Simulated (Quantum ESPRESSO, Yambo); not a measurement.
Two runs on AlAs (F-43m).

```cif
data_structure
_symmetry_space_group_name_H-M 'P 1'
_symmetry_Int_Tables_number 1
_cell_length_a 4.0028
_cell_length_b 4.0028
_cell_length_c 4.0028
_cell_angle_alpha 60.000
_cell_angle_beta 60.000
_cell_angle_gamma 60.000
_cell_volume 45.35
loop_
_atom_site_label
_atom_site_type_symbol
_atom_site_fract_x
_atom_site_fract_y
_atom_site_fract_z
_atom_site_occupancy
Al1 Al 0.00000 0.00000 0.00000 1
As2 As 0.25000 0.25000 0.25000 1
```

The cell and positions come from the Crystallography Open Database and are kept as given unless a step says otherwise.

The first (Yambo, G0W0 on PBE, norm-conserving files, 4×4×4 mesh, 115 bands, screening to 197.3 eV, Godby-Needs plasmon pole) moved the gap on the mesh from 1.44 eV to 1.96 eV.

Question: What gap does the second give (Yambo, evGW0 on PBE, norm-conserving files, 4×4×4 mesh, 115 bands, screening to 197.3 eV, Godby-Needs plasmon pole, carried to self-consistency)?

2.03 eV, that is +0.07 eV from the first. Updating the levels in G widens the gap a little.

The 4×4×4 mesh is coarse for this cell, which bears on the long-range parts of exchange and screening.

The many-body steps are scalar-relativistic: spin-orbit coupling is not in them.

Measured cost of this study's runs, whether or not they are used above (PBE, AlAs, 2 atoms, cutoff 100 Ry), all on 4 MPI ranks of Arm Neoverse V1, shared host:

| program | run | k-mesh | bands | screening cutoff | frequencies | wall time |
| --- | --- | --- | --- | --- | --- | --- |
| Quantum ESPRESSO's pw.x | SCF | 6×6×6 | – | – | – | 8.2 s |
| Quantum ESPRESSO's pw.x | states at fixed density | 4×4×4 | 115 | – | – | 11 s |

Each time is that of one step. Some steps read the files of earlier runs, which need not all be listed here.

[Paths, hosts, dates, memory and timing lines, banners, echoed tables and standing remarks are left out of the program output.]

[Logs are printed without paths, hosts, clocks, repeated set-up lines and the standing remarks that a program may print on its own settings, such as how far it seeks lower states.]

[Runs of the session that timed out or met a known fault of the program may be left out.]

[Hosts, paths, dates, database ids (printed as entryN), source tags and the programs' standing remarks are cut or masked in the printed files.]

[This study's Quantum ESPRESSO runs used version 7.5.]
